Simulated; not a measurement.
# Cl_O (+1) in a 72-atom cell of SiO2 (P3_221), part 2 of 2

Aim: the structure, spin and electronic states of Cl_O in SiO2 (P3_221) with charge +1. The model is a cell of 72 host atoms with 1 O taken out and 1 Cl put in.

Plane-wave PAW DFT, PBEsol; relaxation and single points of a defect supercell at fixed charge in a uniform background.

So far: The structure; Relaxing the atoms, PBEsol.

## 3. Single point on the relaxed structure

Level of this step: plane-wave PAW DFT, PBEsol; single point of a charged defect supercell on the structure relaxed with PBEsol.

The relaxed structure is kept and the sampling changed to a 2×2×2 shifted mesh. This run also reports how far each state near the gap is spread.

The sampling is now a 2×2×2 shifted mesh.

qp1.point/input.yaml reads:

```yaml
crystal:
  checkpoint: "../qp1.relax.run"
  host: checkpoint
total_charge: 1
basis:
  ecutwfc: 420
  xc_grid: 2
hamiltonian:
  xc: pbesol
kpoints:
  mp_grid: { grid: [2, 2, 2], shift: [0.5, 0.5, 0.5] }
scf:
  occupations: { method: fermi_dirac, width: 0.01 }
  max_iter: 60
output:
  forces: true
  eigenvalues: true
  charged_corrections:
    epsilon: [2.49, 2.49, 2.52]
    static_epsilon: [4.62, 4.62, 4.85]
    defect_position: [0.293451, 0.427731, 0.440576]
  eigenstates: { localisation: true }
  populations: true
  band_densities: [{ bands: [v1, v1] }, { bands: [c1, c1] }]
  write_density: true
  write_potential: true
  volumetric_format: npy
  elf: true
checkpoint:
  read: "../qp1.relax.run"
  write: "../qp1.point.run"
  compress: false
  write_wavefunctions: false
  write_every: 100000
```

Command:

```console
dft run input.yaml --threads 8 --pin off --max-ram 22609MiB --backend cpu --events-out ev --progress --plain --runs-dir out
```

Numbers of over 12 decimals in the logs are rounded to 6 here.

What it wrote:

```text
[...]
crystal.checkpoint: the structure is that of <dir>, a `relax` run, at its step 8: its result, under pbesol at a charge of 1 e; 72 atoms read, 0 with a starting moment; crystal.structure_sha256 for this input is
[...]
Crystal: 72 atoms, lattice volume = 922.944 Å³
Basis set: ecut = 420 eV, 18049 PW (Γ), exchange–correlation on 144×144×150 points (8 copies of the dense FFT grid, shifted against one another)
Bands: 264, of which v1, the nominal top of the filled ones, is band 192 counted from 1 (191 counted from 0)
Symmetry: 1 space group operations
[...]
k-points: 4 of 8 (time reversal used)
[...]
Stability of the state it starts from, as read at its close in the unpolarized treatment: not read negative (Ritz values of 1 − χ₀K, real part plus size of imaginary part, from 1.0 to 1.2, by its mixing steps under no symmetry)
[...]
iter 1 solved again at ethr=2.61e-7 eV; its pass at ethr=3.10e-3 eV (dr2=1.00e-3 eV) is discarded
[...]
SCF iter   4: F=-42422.604171 eV  HF=-42422.604171 eV  |F-HF|=2.33e-8  |Δ(HF+E_count)|=   9.50e-8  Δρ=2.52e-6  dr2=5.38e-8  ethr=2.60e-11  ⟨swp⟩=9.8  Hψ=7555  notcnv=0
SCF 1 converged in 4 iterations: F = -42422.604171 eV  dr2 = 5.38e-8
[...]
SCF converged after 4 iterations
Free energy (F): -42422.604171 eV
[...]
Internal energy: -42422.604171 eV  (E = F + TS)
E sigma→0 (E₀):  -42422.604171 eV
Fermi energy:    5.401465 eV
[...]
--- Forces (eV/Å), atoms counted from 1 ---
  atom   1  Si    -0.00347160    -0.00843808    -0.00176901
  atom   2  Si    -0.00060836    -0.00147014    -0.00137078
  [... 1 atom left out ...]
  atom   4  O     -0.00509136     0.01027431     0.00281642
  atom   5  Cl    -0.00180268     0.00921313    -0.00443074
  [... 1 atom left out ...]
  atom   7  O      0.00134962    -0.00494220     0.00297522
  [... 3 atoms left out ...]
  atom  11  Si    -0.00533248    -0.00508475     0.00300298
  [... 3 atoms left out ...]
  atom  15  O      0.00752888     0.00098793    -0.00599791
  [... 1 atom left out ...]
  atom  17  O     -0.00716315    -0.00412399    -0.00040790
  [... 3 atoms left out ...]
  atom  21  Si    -0.00695143    -0.00761161     0.00533527
  [... 3 atoms left out ...]
  atom  25  O     -0.00080721    -0.00402568     0.00329712
  [... 1 atom left out ...]
  atom  27  O      0.00625392     0.00612653    -0.01040541
  [... 8 atoms left out ...]
  atom  36  O      0.00853655     0.00163133     0.00039715
  [... 36 atoms left out ...]
  max |Σ_I F_I| component: 6.72e-5 eV/Å
[...]
F Makov-Payne    = n/a  (the rows are of the electrons' constant alone; dft place-levels tells what screens the charge)
[...]
--- Band table (eV) ---
[...]
[... further k-points left out ...]
--- Löwdin populations: 72 sites ---
  site symbol       q [e]
     0     Si      2.2252
     1     Si      2.2281
  [... 1 atom left out ...]
     3      O      6.7478
     4     Cl      7.0057
  [... 1 atom left out ...]
     6      O      6.7485
  [... 3 atoms left out ...]
    10     Si      2.3270
  [... 3 atoms left out ...]
    14      O      6.7515
  [... 1 atom left out ...]
    16      O      6.7635
  [... 3 atoms left out ...]
    20     Si      2.3269
  [... 3 atoms left out ...]
    24      O      6.7516
  [... 1 atom left out ...]
    26      O      6.7559
  [... 8 atoms left out ...]
    35      O      6.7756
  [... 36 atoms left out ...]
  spilling = 0.013680 (of n_electrons = 384.000000)
--- Band densities, each state counted as filled ---
  window                                       electrons  max residual (eV)  cut levels
  bands: [v1, v1]                               2.000000             3.0e-9           0
  bands: [c1, c1]                               2.000000             9.6e-5           0
```

Elapsed: 41 s, on 8 threads of Arm Neoverse V2, shared host; peak memory 4.4 GiB.

Under PBEsol at a 2×2×2 shifted mesh the largest force component on this structure is 0.01 eV/Å.

From eigenstates.tsv, first k-point; energies on the run's zero. The participation number counts the atoms that a state is spread over, of 72; bands count from 0.

```csv
spin,band,energy (eV),occupation,participation,largest share on,share
both,186,2.278,2.00,38.2,O70,0.05
both,187,2.318,2.00,34.4,O41,0.06
both,188,2.362,2.00,33.3,O26,0.06
both,189,2.380,2.00,33.4,O14,0.06
both,190,2.423,2.00,36.3,O72,0.05
both,191,2.430,2.00,24.7,O52,0.08
both,192,8.637,0.00,17.8,Cl5,0.13
both,193,9.014,0.00,7.3,Cl5,0.28
both,194,9.253,0.00,30.6,Cl5,0.10
both,195,9.582,0.00,45.6,Si11,0.06
both,196,9.698,0.00,39.3,Cl5,0.07
```

Under PBEsol at the first k-point of a 2×2×2 shifted mesh, the highest filled state is spread over 25 of 72 atoms, and the lowest empty one, 6.21 eV above it, is spread over 18 of 72 atoms.

Löwdin populations of the atoms near the centre, and their excess over far atoms of the same element, which can also hold differences between inequivalent host sites (the log counts sites from 0):

```
atom  distance from the centre (Å)  electrons  excess
 Cl5                          0.54      7.006       -
Si11                          1.94      2.327   0.098
Si21                          1.98      2.327   0.098
  O4                          2.66      6.748  -0.021
  O7                          2.68      6.748  -0.020
 O15                          2.72      6.752  -0.017
 O25                          2.77      6.752  -0.017
 O17                          2.87      6.763  -0.005
```

Smooth density of the highest filled band in the bc plane at fractional x = 0.294, through the centre, with atoms of Si and O within 0.45 Å of it.

Ten steps, logarithmic in the rise over the least value, from '_' (0.00 × 1e-2 Å⁻³) to '@' (4.53 × 1e-2 Å⁻³), each cell a mean:
```
==..______....______::**%%**::________________..::##@@@@
--..__..--==--..__..--##%%++..____..::::::..__..--**%%##
..__..::==++==..__..--++++--______::--==--::____..----::
__......----::..____..::::..______..::----::____________
__::..____....________________....____....______________
--==--..____________________::====::________________....
++++==::__________________::**####++::______________..--
====--..________________..--++##**==::______________..::
......____________________..--==--::__________________..
______________________________..________..______________
__________..________________________..::::..____________
______________________..::::..______........______......
..____________________..::--..__________________..--++--
________________________......__________________..++**--
________________________________________________..::--..
________________________________________________________
__::::..________________________________________________
..====--..______________________..______________________
==****==::____________________..::..__________________::
==++++--..__________________..::::..__________________::
::::::..______________________________________________..
________________________________________________________
..______......__________....______________________......
--..______....______..--==--..__________________..--++++
```
Columns run along b (9.9 Å), rows up along c (10.9 Å). Atoms in or near the plane, at fractional coordinates: Si at (0.27, 0.00), Si at (0.23, 0.51), O at (0.43, 0.94), Si at (0.77, 0.00), O at (0.93, 0.44), Si at (0.77, 0.50), O at (0.93, 0.95).

Smooth density of the lowest empty band in the bc plane at fractional x = 0.294, through the centre, with atoms of Si and O within 0.45 Å of it.

Values in units of 1e-2 Å⁻³, 13 rows by 16 columns, each cell a mean:
```
0.0 0.1 0.1 0.1 0.1 0.1 0.6 0.8 0.0 0.1 0.1 0.1 0.1 0.1 0.5 0.5
0.1 0.1 0.0 0.0 0.0 0.1 0.1 0.1 0.1 0.1 0.0 0.0 0.1 0.1 0.1 0.1
0.1 0.1 0.1 0.1 0.1 0.1 0.2 0.2 0.1 0.1 0.1 0.1 0.1 0.1 0.1 0.1
0.1 0.1 0.2 0.2 0.2 0.2 0.2 0.1 0.1 0.0 0.1 0.1 0.1 0.1 0.1 0.0
0.1 0.2 0.3 0.3 0.5 0.7 0.4 0.1 0.0 0.0 0.1 0.1 0.1 0.1 0.2 0.1
0.3 0.5 0.6 0.6 3.0 5.0 1.1 0.2 0.1 0.1 0.1 0.1 0.2 0.3 0.2 0.2
0.2 0.4 0.7 1.1 6.1 7.0 3.1 7.9 0.9 0.2 0.2 0.3 0.3 0.2 0.5 0.5
0.2 0.3 0.1 0.4 2.1 1.0 8.1 7.6 2.4 2.9 0.4 0.1 0.4 0.2 1.4 1.2
0.3 0.4 0.1 0.1 0.1 0.1 0.4 1.7 7.5 5.9 1.1 0.1 0.2 0.2 0.2 0.2
0.1 0.1 0.2 0.2 0.1 0.1 0.3 0.7 0.9 1.0 0.5 0.4 0.3 0.3 0.2 0.1
0.1 0.1 0.1 0.1 0.1 0.1 0.2 0.1 0.5 0.8 0.1 0.2 0.2 0.2 0.1 0.1
0.1 0.1 0.1 0.1 0.1 0.1 0.2 0.2 0.2 0.3 0.2 0.2 0.1 0.2 0.1 0.1
0.0 0.1 0.1 0.1 0.1 0.1 0.1 0.1 0.1 0.2 0.2 0.2 0.1 0.1 0.1 0.0
```
Columns run along b (9.9 Å), rows up along c (10.9 Å). Atoms in or near the plane, at fractional coordinates: Si at (0.27, 0.00), Si at (0.23, 0.51), O at (0.43, 0.94), Si at (0.77, 0.00), O at (0.93, 0.44), Si at (0.77, 0.50), O at (0.93, 0.95).

Valence density in the bc plane at fractional x = 0.294, through the centre, with atoms of Si and O within 0.45 Å of it. It is the smooth field of the valence electrons, not physical close to the nuclei.

Ten steps, logarithmic in the rise over the least value, from '0' (0.0 e/Å³) to '9' (6.5 e/Å³), each cell a mean:
```
5312344324689853123443246898
6323455434799963234554346898
4334565423467753345653224566
3334454211234433344432111234
5543322100012344433211000124
6653110000012466542100000135
6542100000002467642000000124
3321100000001345431000000012
1111122211000122211112110001
0001233332111100001233321100
1001344333333211001344332221
3112333234455542112333234555
5212343334567653212333246898
6323444334567654223444347998
5334554322456654334543235777
3333433111233443334432112344
4443221000012344433211000123
6664210000001356653100000124
6764200000001367753100000024
5543100000001357652100000013
2221111111000134431112110001
0000123332110011111223321100
1000133433222110001234333332
3101233323455531012333235666
```
Columns run along b (9.9 Å), rows up along c (10.9 Å). Atoms in or near the plane, at fractional coordinates: Si at (0.27, 0.00), Si at (0.23, 0.51), O at (0.43, 0.94), Si at (0.77, 0.00), O at (0.93, 0.44), Si at (0.77, 0.50), O at (0.93, 0.95).

## 4. A variation

The first relaxation is repeated from undisplaced atoms, with a change in its input.

qp1.try0/input.yaml reads:

```yaml
crystal:
  lattice:
    - [4.94798667, 0.0, 0.0]
    - [-2.47399333, 4.28508215, 0.0]
    - [0.0, 0.0, 5.44123921]
  atoms:
    - { symbol: Si, position: [0.0, 0.47037431, 0.33333333] }
    - { symbol: Si, position: [0.52962569, 0.52962569, 0.0] }
    - { symbol: Si, position: [0.47037431, 0.0, 0.66666667] }
    - { symbol: O, position: [0.1456078, 0.73306497, 0.54780649] }
    - { symbol: O, position: [0.58745717, 0.8543922, 0.88113982] }
    - { symbol: O, position: [0.26693503, 0.41254283, 0.21447315] }
    - { symbol: O, position: [0.41254283, 0.26693503, 0.78552685] }
    - { symbol: O, position: [0.8543922, 0.58745717, 0.11886018] }
    - { symbol: O, position: [0.73306497, 0.1456078, 0.45219351] }
  supercell: [2, 2, 2]
  defects: [{ substitution: { at: 4, symbol: Cl } }]
total_charge: 1
basis:
  ecutwfc: 420
  xc_grid: 2
hamiltonian:
  xc: pbesol
kpoints:
  mp_grid: { grid: [1, 1, 1], shift: [0.25, 0.25, 0.25] }
scf:
  occupations: { method: fermi_dirac, width: 0.01 }
  max_iter: 60
output:
  forces: true
  charged_corrections:
    epsilon: [2.49, 2.49, 2.52]
    static_epsilon: [4.62, 4.62, 4.85]
    defect_position: [0.293451, 0.427731, 0.440576]
relax:
  f_tol: 0.02
  max_steps: 40
  escape_saddle: false
```

What it wrote:

```text
[...]
Crystal: 72 atoms, lattice volume = 922.944 Å³
Basis set: ecut = 420 eV, 18049 PW (Γ), exchange–correlation on 144×144×150 points (8 copies of the dense FFT grid, shifted against one another)
Bands: 264, of which v1, the nominal top of the filled ones, is band 192 counted from 1 (191 counted from 0)
Symmetry: 1 space group operations
[...]
k-points: 1
[...]
SCF iter   1: F=—  HF=-42413.601728 eV  |F-HF|=—  |Δ(HF+E_count)|=         —  Δρ=7.30e-3  dr2=4.46e-1  ethr=1.77e-3  ⟨swp⟩=8.0  Hψ=1438  notcnv=0  defer=10
[...]
SCF iter   7: F=-42413.453428 eV  HF=-42413.453429 eV  |F-HF|=2.51e-7  |Δ(HF+E_count)|=   8.43e-6  Δρ=1.35e-5  dr2=1.48e-6  ethr=2.60e-9  ⟨swp⟩=4.0  Hψ=796  notcnv=0
SCF 1 converged in 7 iterations: F = -42413.453428 eV  dr2 = 1.48e-6
[...]
relax step   1: F+E_penalty+E_count = -42413.45342846 eV  Δ(F+E_penalty+E_count) = +0.000e0 eV  max|allowed force component| = 2.226e1 eV/Å  Δτ_max = 0.0000 Å  (7 SCF iters, dr2 threshold 1.00e-5 eV, accepted)
[...]
relax step   2: F+E_penalty+E_count = -42420.38371155 eV  Δ(F+E_penalty+E_count) = -6.930e0 eV  max|allowed force component| = 7.625e0 eV/Å  Δτ_max = 0.1983 Å  (7 SCF iters, dr2 threshold 1.00e-4 eV, accepted)
[...]
relax step   5: F+E_penalty+E_count = -42422.49192825 eV  Δ(F+E_penalty+E_count) = +5.575e-2 eV  max|allowed force component| = 5.736e-1 eV/Å  Δτ_max = 0.1808 Å  (8 SCF iters, dr2 threshold 9.81e-6 eV, rejected (line search))
[...]
relax step   9: F+E_penalty+E_count = -42422.61516847 eV  Δ(F+E_penalty+E_count) = -2.680e-4 eV  max|allowed force component| = 6.198e-3 eV/Å  Δτ_max = 0.0092 Å  (6 SCF iters, accepted)
NSCF: frozen V_eff on 1 k-points
[...]
SCF converged after 6 iterations
Free energy (F): -42422.615168 eV
[...]
Internal energy: -42422.615168 eV  (E = F + TS)
E sigma→0 (E₀):  -42422.615168 eV
Fermi energy:    5.536112 eV
[...]
--- Forces (eV/Å), atoms counted from 1 ---
  atom   1  Si     0.00084396    -0.00042544     0.00233089
  atom   2  Si    -0.00113279     0.00148155     0.00083717
  [... 1 atom left out ...]
  atom   4  O     -0.00195210    -0.00106593    -0.00453730
  atom   5  Cl     0.00521574    -0.00307718    -0.00605546
  [... 1 atom left out ...]
  atom   7  O     -0.00136624    -0.00399131    -0.00018968
  [... 3 atoms left out ...]
  atom  11  Si    -0.00356450     0.00377459     0.00178585
  [... 3 atoms left out ...]
  atom  15  O      0.00120348    -0.00337495    -0.00100177
  [... 1 atom left out ...]
  atom  17  O      0.00241765    -0.00027501     0.00619772
  [... 3 atoms left out ...]
  atom  21  Si    -0.00018934    -0.00129093     0.00278633
  [... 3 atoms left out ...]
  atom  25  O     -0.00185899     0.00185677     0.00149991
  [... 1 atom left out ...]
  atom  27  O     -0.00160575     0.00119635    -0.00295134
  [... 8 atoms left out ...]
  atom  36  O     -0.00192908    -0.00068967     0.00147783
  [... 36 atoms left out ...]
  max |Σ_I F_I| component: 4.28e-5 eV/Å
[...]
--- Band table (eV) ---
[...]
--- Relaxed structure (9 steps of the walk, 8 accepted, 0 SCFs on fresh bases) ---
  F+E_penalty+E_count = -42422.61516847 eV   max|allowed force component| = 6.198e-3 eV/Å
  atoms:
    - { symbol: Si, position: [-0.001997, 0.231039, 0.163974] }
    - { symbol: Si, position: [0.267636, 0.270513, -0.001674] }
    [... 1 atom left out ...]
    - { symbol: O, position: [0.069331, 0.360404, 0.276700] }
    - { symbol: Cl, position: [0.353827, 0.468009, 0.447486] }
    [... 1 atom left out ...]
    - { symbol: O, position: [0.195998, 0.127024, 0.390612] }
    [... 3 atoms left out ...]
    - { symbol: Si, position: [0.259880, 0.232563, 0.511047] }
    [... 3 atoms left out ...]
    - { symbol: O, position: [0.132863, 0.202994, 0.612306] }
    [... 1 atom left out ...]
    - { symbol: O, position: [0.421945, 0.259717, 0.562643] }
    [... 3 atoms left out ...]
    - { symbol: Si, position: [0.222378, 0.518535, 0.312170] }
    [... 3 atoms left out ...]
    - { symbol: O, position: [0.195740, 0.639349, 0.390043] }
    [... 1 atom left out ...]
    - { symbol: O, position: [0.352797, 0.583306, 0.207976] }
    [... 8 atoms left out ...]
    - { symbol: O, position: [0.367189, 0.576131, 0.725430] }
    [... 36 atoms left out ...]
```

Run time: 57 s. Hardware: 8 threads; peak memory 1.6 GiB; 7 min of CPU time.

The change under test: symmetric start. Keys that steer the run, such as step limits, occupations and the start, can differ too, as the input shows.

Relaxation path:

```
step  energy less that of the first step (eV)  largest force component (eV/Å)
   1                                   0.0000                         22.2573
   2                                  -6.9303                          7.6252
   3                                  -8.7079                          2.3453
   4                                  -9.0942                          0.3962
   5                                  -9.0385                          0.5736
   6                                  -9.1505                          0.0770
   7                                  -9.1599                          0.0580
   8                                  -9.1615                          0.0208
   9                                  -9.1617                          0.0062
```

Relaxation step 5 was tried and not accepted.

The atoms that moved most (Å):

| atom | dx | dy | dz | length |
| --- | --- | --- | --- | --- |
| Cl5 | 0.393 | 0.350 | 0.075 | 0.531 |
| Si21 | -0.218 | 0.159 | -0.230 | 0.355 |
| Si11 | 0.111 | -0.276 | 0.120 | 0.321 |
| O17 | 0.116 | -0.291 | 0.035 | 0.316 |
| O27 | -0.188 | 0.090 | -0.197 | 0.287 |
| O32 | -0.181 | -0.003 | 0.141 | 0.230 |
| Si46 | 0.141 | -0.135 | 0.092 | 0.216 |
| O18 | 0.133 | -0.104 | 0.134 | 0.216 |

With the change (symmetric start) the relaxation ends 0.000 eV below the first, level with it.

From the caveats of place-levels on the PBEsol run of this state at a 2×2×2 shifted mesh, each cut to its opening words:

- charge +1: it parts from the run at its places by a charge that spreads by about 2.9 Å along one vector (1.5 Å or more is wide), by its potential at epsilon [2.49, 2.49, [...]
- charge +1: its displacements don't fall off away from the defect: farther atoms stand 0.066 Å off the host's places

The relaxation ends 127 meV an atom lower, with a largest force component of 0.0062 eV/Å.

## 5. What came out

```
charge                                                                 : +1
total moment                                                           : none, the run has no spin polarisation
energy gained in the first finished relaxation of this state as set up : 10.98 eV, from the randomly displaced start
largest displacement from the ideal sites                              : 0.53 Å
neighbours of Cl5                                                      : Si 2.15, Si 2.18, O 2.77, O 2.85, O 2.89, O 2.99, O 3.03 Å
move of Cl5 off its site                                               : 0.53 Å
highest filled state at the first k-point                              : spread over 25 of 72 atoms
lowest empty state at the first k-point                                : 6.21 eV above it, spread over 18 of 72 atoms
```

**Reading.** At charge +1 the cell relaxes by 10.98 eV from its start (a figure that depends in part on that start) in its first finished relaxation; after the last one (PBEsol) atoms stand up to 0.53 Å from the ideal sites; at the first k-point the highest filled state is spread over 25 of 72 atoms and the lowest empty one lies 6.21 eV above it. place-levels (PBEsol) holds charge +1 at 0 μB, and puts (+1/0) at 4.61 eV above the valence top, with a gap of 5.72 eV. The energy fell by 10.979 eV from the randomly displaced start; against the sites as typed, Cl5 ends farthest off, by 0.53 Å, once the mean shift is taken out. Against a neutral run at the same places, place-levels reads the difference in charge as wide (2.86 Å where it is widest against the cell, wide from 1.48 Å); the carrier so read can be that of either run. With the change (symmetric start) the relaxation ends 0.000 eV below the first, level with it. What this leaves open: PBEsol makes the gap too small and tends to spread out bound carriers.

[Logs are printed without paths, hosts, clocks, repeated set-up lines and the standing remarks that a program may print on its own settings, such as how far it seeks lower states.]

[Hosts, paths, dates, database ids (printed as entryN), source tags and the programs' standing remarks are cut or masked in the printed files.]

[A defect's name tells the site on which it was built; relaxed atoms can leave that site.]

[For some hosts the program warned that the k-mesh of the response run may be too coarse for force constants and the static dielectric constant; such warnings are not shown here.]
